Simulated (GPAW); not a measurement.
# Cu2Se (Berzelianite, F-43m): the Se K absorption edge, part 3 of 3

Aim: the dependence of the Se K near-edge features of Cu2Se (Berzelianite, F-43m) on volume.

GPAW 26.7.0; X-ray absorption from dipole matrix elements to empty bands, plane-wave PAW PBE.

So far. Step 4 (Spectrum with XCH, Se atom 1): The energy difference (zero at 12694 eV) isn't read as a photon energy: for so heavy an absorber the terms left out (the hole's spin, the functional's error) amount to tens of eV or more. Step 6 (Spectrum with XCH, Se atom 1): The scaled spectrum changes by 7 % r.m.s. The highest intensity below 24 eV stays at 4.0 eV.

The database entry behind the starting cell is an old determination (1945), so it need not match the best structure at ambient conditions.

### Step 8. Spectrum with XCH, Se atom 1

Shorter bonds are expected to push antibonding states and scattering resonances up, and longer ones down; the cell is scaled to test that.

Changed against the first core-hole run: volume scale from 1 to 0.97.

The input, xas.py:

```python
import numpy as np
from ase import Atoms
from ase.parallel import parprint, paropen
from gpaw import GPAW, PW, FermiDirac, Mixer, MixerDif, setup_paths
from gpaw.test import gen
setup_paths.insert(0, '.')
gen('Se', name='fch1s', xcname='PBE', corehole=(1, 0, 1), write_xml=True)
from gpaw.mpi import world
world.barrier()

atoms = Atoms('Se4Cu8',
    cell=[[0, 0, 5.78100607],
     [5.78100607, 0, 0],
     [0, 5.78100607, 0]],
    scaled_positions=[[0, 0, 0],
     [0, 0.5, 0.5],
     [0.5, 0.5, 0],
     [0.5, 0, 0.5],
     [0.5, 0.5, 0.5],
     [0.5, 0, 0],
     [0, 0, 0.5],
     [0, 0.5, 0],
     [0.75, 0.75, 0.75],
     [0.75, 0.25, 0.25],
     [0.25, 0.25, 0.75],
     [0.25, 0.75, 0.25]],
    pbc=True)
atoms.calc = calc = GPAW(legacy_gpaw=True, mode=PW(430), xc='PBE', setups={0: 'fch1s'},
    kpts={'size': (4, 4, 4), 'gamma': True}, occupations=FermiDirac(0.1),
    charge=-1, mixer=Mixer(0.1, 5, 50), maxiter=150,
    convergence={'density': 0.0001}, txt='scf.txt')
energy = atoms.get_potential_energy() + calc.get_reference_energy()
ef = calc.get_fermi_level()
out = dict(energy=energy, fermi=ef, forces=atoms.get_forces().tolist())
parprint(f'all-electron energy {energy:.4f} eV, Fermi level {ef:.4f} eV')
ev = np.array([[calc.get_eigenvalues(k, s) for k in range(len(calc.get_ibz_k_points()))] for s in range(calc.get_number_of_spins())])
out['homo'], out['lumo'], out['counts'] = ev[ev < ef].max(), ev[ev > ef].min(), sorted(set((ev < ef).sum((0, 2)).tolist()))
out['filled'] = (ev[:, 0] < ef).sum(1).tolist()

from ase.units import Ha
from gpaw.xas import dipole_matrix_elements
nb = int(calc.get_number_of_electrons() / 2) + 118
top, nb = nb, nb + 8 + nb // 12
nscf = calc.fixed_density(kpts={'size': (5, 5, 5), 'gamma': True}, nbands=nb,
    convergence={'bands': top, 'eigenstates': 1e-5}, maxiter=60, txt='nscf.txt')
cell = atoms.cell.array
ops = [cell.T @ U.T @ np.linalg.inv(cell.T) for U in nscf.wfs.kd.symmetry.op_scc]
E = np.arange(-6, 34, 0.1)
fwhm = np.interp(E, [4, 25], [2.33, 3.5])
Y, X, zero, highest = 0, 0, 1e9, 1e9
for spin in range(nscf.get_number_of_spins()):
    wfs = nscf.wfs
    A = dipole_matrix_elements(wfs.setups[0])
    eps = np.zeros((wfs.kd.nibzkpts, nb))
    d = np.zeros((3, A.shape[1], wfs.kd.nibzkpts, nb), complex)
    for kpt in wfs.kpt_u:
        if kpt.s == spin and 0 in kpt.P_ani:
            eps[kpt.k] = kpt.eps_n * Ha
            d[:, :, kpt.k] = (kpt.weight * wfs.nspins / 2) ** 0.5 * np.inner(A, kpt.P_ani[0])
    world.sum(eps)
    world.sum(d)
    T = np.einsum('amkn,bmkn->abkn', d, d.conj()).real
    T = sum(np.einsum('ai,ijkn,bj->abkn', R, T, R) for R in ops) / len(ops)
    empty = eps > ef
    zero, highest = min(zero, eps[empty].min()), min(highest, eps[:, top - 1].min())
    lines = [(eps, T, empty)] if spin == 0 else lines + [(eps, T, empty)]
for eps, T, empty in lines:
    f = np.einsum('aakn->akn', T).reshape(3, -1)
    x = eps.ravel() - zero
    w = np.interp(x, E, fwhm) / 2.35482
    g = np.exp(-0.5 * ((E[:, None] - x) / w) ** 2) / (w * (2 * np.pi) ** 0.5)
    Y = Y + (f * empty.ravel()) @ g.T
    X = X + (f * ~empty.ravel()) @ g.T
out.update(E=E.round(2).tolist(), xas=Y.tolist(), xes=X.tolist(), zero=zero, valid=highest - zero, nk=len(eps), nb=nb)
for i in range(0, len(E), 10):
    parprint(f'{E[i]:7.2f}', *(f'{v:10.3e}' for v in Y[:, i]))
import json
with paropen('out.json', 'w') as f:
    json.dump(out, f)
```

Launch:

```bash
$ OMP_NUM_THREADS=1 mpirun -n 2 gpaw python xas.py
```

Numbers of over 12 decimals in the logs are rounded to 6 here.

Output:

```text
Input parameters:
  charge: -1
  convergence: {density: 0.0001}
  kpts: {gamma: True,
         size: (4, 4, 4)}
  maxiter: 150
  mixer: {backend: pulay,
          beta: 0.1,
          method: separate,
          nmaxold: 5,
          weight: 50}
  mode: {ecut: 430.0,
         name: pw}
  occupations: {fixmagmom: False,
                name: fermi-dirac,
                width: 0.1}
  setups: {0: fch1s}
  xc: PBE

[...]
*p    :     0.356378
*d    :     0.000000
--------------------------------

Diagonalizing with gridspacing h=0.050

state   all-electron     PAW
-------------------------------
4s:      -1.099374    -1.100023
4p:      -0.643622    -0.644201
*d:                   -0.133486
*f:                   -0.018142
-------------------------------
all-electron energy -611934.1329 eV, Fermi level 7.7809 eV
[...]
32.00  8.337e-08  8.337e-08  8.337e-08
  33.00  7.887e-08  7.887e-08  7.887e-08
[key lines of the parts left out:]
Converged after 19 iterations.
Dipole moment: (-0.000000, -0.000000, -0.000000) |e|*Ang
Free energy:    -51.727599
Fermi level: 7.78088
```

The job ended after 2.4 min (2 MPI ranks of Arm Neoverse V1, shared host; peak memory 0.39 GiB).

```tsv
E (eV)	first run	this run
-2.0	0.03	0.03
-1.0	0.20	0.20
0.0	0.62	0.61
1.0	1.02	1.01
2.0	1.40	1.38
3.0	1.84	1.84
4.0	2.04	2.05
5.0	1.81	1.84
6.0	1.38	1.42
7.0	0.86	0.91
8.0	0.49	0.52
9.0	0.38	0.38
10.0	0.46	0.44
11.0	0.63	0.60
12.0	0.82	0.79
13.0	0.93	0.91
14.0	0.98	0.97
15.0	0.97	0.98
16.0	0.87	0.89
17.0	0.77	0.77
18.0	0.74	0.74
19.0	0.78	0.76
20.0	0.87	0.83
21.0	0.95	0.92
22.0	0.99	0.98
23.0	1.00	1.00
24.0	1.00	1.00
25.0	0.97	0.99
26.0	0.93	0.94
27.0	0.91	0.90
28.0	0.96	0.92
29.0	1.03	0.99
30.0	1.04	1.04
31.0	0.97	1.01
```

The scaled spectrum changes by 2 % r.m.s. The highest intensity below 24 eV stays at 4.0 eV.

The photon energy of the zero moves by +0.11 eV.

### Step 9. Supercell without a hole, the energy reference

The cell changes for the next run, so it gets a reference energy of its own.

The cell differs from the one that the last finished run ended in (a 5.781 → 5.898 Å, b 5.781 → 5.898 Å, c 5.781 → 5.898 Å).

The input, scf.py:

```python
import numpy as np
from ase import Atoms
from ase.parallel import parprint, paropen
from gpaw import GPAW, PW, FermiDirac, Mixer, MixerDif, setup_paths
from gpaw.test import gen
setup_paths.insert(0, '.')
gen('Se', name='nch1s', xcname='PBE', corehole=(1, 0, 0), write_xml=True)
from gpaw.mpi import world
world.barrier()

atoms = Atoms('Se4Cu8',
    cell=[[0, 0, 5.89782554],
     [5.89782554, 0, 0],
     [0, 5.89782554, 0]],
    scaled_positions=[[0, 0, 0],
     [0, 0.5, 0.5],
     [0.5, 0.5, 0],
     [0.5, 0, 0.5],
     [0.5, 0.5, 0.5],
     [0.5, 0, 0],
     [0, 0, 0.5],
     [0, 0.5, 0],
     [0.75, 0.75, 0.75],
     [0.75, 0.25, 0.25],
     [0.25, 0.25, 0.75],
     [0.25, 0.75, 0.25]],
    pbc=True)
atoms.calc = calc = GPAW(legacy_gpaw=True, mode=PW(430), xc='PBE', setups={0: 'nch1s'},
    kpts={'size': (4, 4, 4), 'gamma': True}, occupations=FermiDirac(0.1),
    charge=0, mixer=Mixer(0.1, 5, 50), maxiter=150,
    convergence={'density': 0.0001}, txt='scf.txt')
energy = atoms.get_potential_energy() + calc.get_reference_energy()
ef = calc.get_fermi_level()
out = dict(energy=energy, fermi=ef, forces=atoms.get_forces().tolist())
parprint(f'all-electron energy {energy:.4f} eV, Fermi level {ef:.4f} eV')
ev = np.array([[calc.get_eigenvalues(k, s) for k in range(len(calc.get_ibz_k_points()))] for s in range(calc.get_number_of_spins())])
out['homo'], out['lumo'], out['counts'] = ev[ev < ef].max(), ev[ev > ef].min(), sorted(set((ev < ef).sum((0, 2)).tolist()))
out['filled'] = (ev[:, 0] < ef).sum(1).tolist()
import json
with paropen('out.json', 'w') as f:
    json.dump(out, f)
```

Launch:

```bash
$ OMP_NUM_THREADS=1 mpirun -n 2 gpaw python scf.py
```

Output:

```text
Input parameters:
  convergence: {density: 0.0001}
  kpts: {gamma: True,
         size: (4, 4, 4)}
  maxiter: 150
  mixer: {backend: pulay,
          beta: 0.1,
          method: separate,
          nmaxold: 5,
          weight: 50}
  mode: {ecut: 430.0,
         name: pw}
  occupations: {fixmagmom: False,
                name: fermi-dirac,
                width: 0.1}
  setups: {0: nch1s}
  xc: PBE

Initialize ...

[...]
4s(2) :    -0.634914     1.091049
*s    :     0.365086
4p(4) :    -0.239319     1.027021
*p    :     0.760681
*d    :     0.000000
--------------------------------

Diagonalizing with gridspacing h=0.050

state   all-electron     PAW
-------------------------------
4s:      -0.634914    -0.635422
4p:      -0.239319    -0.239692
*d:                    0.039336
*f:                    0.072876
-------------------------------
all-electron energy -624628.0116 eV, Fermi level 6.4551 eV
[key lines of the parts left out:]
Converged after 17 iterations.
Dipole moment: (0.000000, 0.000000, -0.000000) |e|*Ang
Free energy:    -42.301095
Fermi level: 6.45511
```

It took 55 s on 2 MPI ranks; peak memory 0.28 GiB.

Reference energy: -624628.012 eV with the cores included.

### Step 10. Spectrum with XCH, Se atom 1

Shorter bonds are expected to push antibonding states and scattering resonances up, and longer ones down; the cell is scaled to test that.

Changed against the first core-hole run: volume scale from 1 to 1.03.

Edit xas.py of step 8 so:

```diff
@@ -11,5 +11,5 @@
 atoms = Atoms('Se4Cu8',
-    cell=[[0, 0, 5.78100607],
-     [5.78100607, 0, 0],
-     [0, 5.78100607, 0]],
+    cell=[[0, 0, 5.89782554],
+     [5.89782554, 0, 0],
+     [0, 5.89782554, 0]],
     scaled_positions=[[0, 0, 0],
@@ -41,3 +41,3 @@
 from gpaw.xas import dipole_matrix_elements
-nb = int(calc.get_number_of_electrons() / 2) + 118
+nb = int(calc.get_number_of_electrons() / 2) + 125
 top, nb = nb, nb + 8 + nb // 12
```

Launch:

```bash
$ OMP_NUM_THREADS=1 mpirun -n 2 gpaw python xas.py
```

Output:

```text
Input parameters:
  charge: -1
  convergence: {density: 0.0001}
  kpts: {gamma: True,
         size: (4, 4, 4)}
  maxiter: 150
  mixer: {backend: pulay,
          beta: 0.1,
          method: separate,
          nmaxold: 5,
          weight: 50}
  mode: {ecut: 430.0,
         name: pw}
  occupations: {fixmagmom: False,
                name: fermi-dirac,
                width: 0.1}
  setups: {0: fch1s}
  xc: PBE

[...]
*p    :     0.356378
*d    :     0.000000
--------------------------------

Diagonalizing with gridspacing h=0.050

state   all-electron     PAW
-------------------------------
4s:      -1.099374    -1.100023
4p:      -0.643622    -0.644201
*d:                   -0.133486
*f:                   -0.018142
-------------------------------
all-electron energy -611934.2901 eV, Fermi level 6.9408 eV
[...]
32.00  7.914e-08  7.914e-08  7.914e-08
  33.00  7.841e-08  7.841e-08  7.841e-08
[key lines of the parts left out:]
Converged after 15 iterations.
Dipole moment: (0.000000, 0.000000, -0.000000) |e|*Ang
Free energy:    -51.884313
Fermi level: 6.94079
```

Wall time 2.6 min (2 MPI ranks); peak memory 0.41 GiB.

```tsv
E (eV)	first run	this run
-2.0	0.03	0.03
-1.0	0.20	0.21
0.0	0.62	0.63
1.0	1.02	1.04
2.0	1.40	1.42
3.0	1.84	1.85
4.0	2.04	2.02
5.0	1.81	1.78
6.0	1.38	1.33
7.0	0.86	0.81
8.0	0.49	0.46
9.0	0.38	0.38
10.0	0.46	0.48
11.0	0.63	0.66
12.0	0.82	0.84
13.0	0.93	0.94
14.0	0.98	0.99
15.0	0.97	0.96
16.0	0.87	0.85
17.0	0.77	0.76
18.0	0.74	0.76
19.0	0.78	0.81
20.0	0.87	0.90
21.0	0.95	0.98
22.0	0.99	1.00
23.0	1.00	1.00
24.0	1.00	0.99
25.0	0.97	0.96
26.0	0.93	0.92
27.0	0.91	0.93
28.0	0.96	1.00
29.0	1.03	1.05
30.0	1.04	1.01
31.0	0.97	0.94
32.0	0.91	0.90
```

The scaled spectrum changes by 2 % r.m.s. The highest intensity below 24 eV goes from 4.0 eV (2.04) to 3.8 eV (2.02).

The photon energy of the zero moves by -0.10 eV.

### Step 11. The volumes side by side

```tsv
volume	nearest distance (Å)	shift of the zero (eV)	maximum 1 (eV above own zero)	maximum 2 (eV above own zero)	maximum 3 (eV above own zero)
0.91	2.451	+0.35	4.0	15.2	24.8
0.97	2.503	+0.11	4.0	14.6	23.8
1	2.529	+0.00	4.0	14.4	23.4
1.03	2.554	-0.10	3.8	14.2	23.0
```

The curves, each shifted by its zero's change so that they share one photon-energy axis, counted from the zero at V × 1:

```tsv
E (eV)	V × 0.91	V × 0.97	V × 1	V × 1.03
-2.0	0.01	0.02	0.03	0.04
-1.0	0.09	0.17	0.20	0.25
0.0	0.41	0.56	0.62	0.68
1.0	0.83	0.97	1.02	1.08
2.0	1.20	1.34	1.40	1.47
3.0	1.66	1.79	1.84	1.88
4.0	2.02	2.05	2.04	2.01
5.0	1.98	1.88	1.81	1.74
6.0	1.65	1.47	1.38	1.28
7.0	1.19	0.97	0.86	0.77
8.0	0.72	0.55	0.49	0.44
9.0	0.44	0.39	0.38	0.39
10.0	0.39	0.43	0.46	0.50
11.0	0.49	0.58	0.63	0.68
12.0	0.67	0.77	0.82	0.86
13.0	0.83	0.90	0.93	0.95
14.0	0.91	0.96	0.98	0.99
15.0	0.96	0.98	0.97	0.95
16.0	0.96	0.90	0.87	0.84
17.0	0.85	0.78	0.77	0.76
18.0	0.75	0.74	0.74	0.76
19.0	0.72	0.75	0.78	0.82
20.0	0.74	0.82	0.87	0.91
21.0	0.81	0.91	0.95	0.98
22.0	0.90	0.98	0.99	1.00
23.0	0.97	1.00	1.00	1.00
24.0	1.00	1.00	1.00	0.99
25.0	1.01	0.99	0.97	0.95
26.0	1.00	0.95	0.93	0.92
27.0	0.95	0.90	0.91	0.94
28.0	0.90	0.91	0.96	1.01
29.0	0.89	0.99	1.03	1.05
30.0	0.95	1.04	1.04	1.01
31.0	1.03	1.02	0.97	0.93
```

### Step 12. Outcome

| Property | Result |
| --- | --- |
| absorber and edge | Se K, atom 1 of the ground-state input (counted from 1) |
| surroundings | 4 Cu at 2.53 Å and 6 Cu at 2.92 Å (10-fold, site symmetry -43m) |
| highest intensity below 24 eV | 4.0 eV above the zero, height 2.04 |

What this shows: From V × 0.91 to V × 1.03 the nearest distance grows by 0.103 Å and the zero moves by -0.45 eV. Above their own zero, the maxima move from 4.0 to 3.8 eV, from 15.2 to 14.2 eV and from 24.8 to 23.0 eV. The one highest in energy moves most, in the direction that the rule ΔE·R² ≈ constant for scattering resonances gives. The Se K edge of atom 1, with 4 Cu at 2.53 Å and 6 Cu at 2.92 Å (10-fold, site symmetry -43m), has its highest intensity of the first 24 eV at 4.0 eV above the zero, 2.0 times the mean level of the first 20 eV (Gaussian full width 2.33 eV up to 4 eV, rising linearly to 3.5 eV at 25 eV). The script folds with a Gaussian, whereas the core hole's own line is a Lorentzian, so the onset is too steep and the first peak too high. The unit cell's mesh shows no gap over 0.35 eV. That is right for a metallic compound; for a small-gap or correlated insulator it would be the fault of the functional or of the assumed magnetic order, and the hole would be screened too well. The holes are only 5.8 Å apart, so the shape is probably not converged with cell size; no larger cell was run here. Lifetime broadening is put in by hand, and intensities beyond about 20 eV depend on it and on the partial waves. The structure is a published determination, not relaxed.

[Banner, clock and machine lines of the logs are left out without a mark of their own.]

[Logs are printed without paths, hosts, clocks, repeated set-up lines and the standing remarks that a program may print on its own settings, such as how far it seeks lower states.]

[Hosts, paths, dates, database ids (printed as entryN), source tags and the programs' standing remarks are cut or masked in the printed files.]

[Lists of maxima count a maximum above −3 eV only where it reaches 4 % of the highest in the window and stands out from its surroundings by 2 % of it (1.5 % where it reaches 55 %); shoulders and weaker maxima are passed over, and of the rest the first, up to two pre-edge ones and the few strongest are named.]
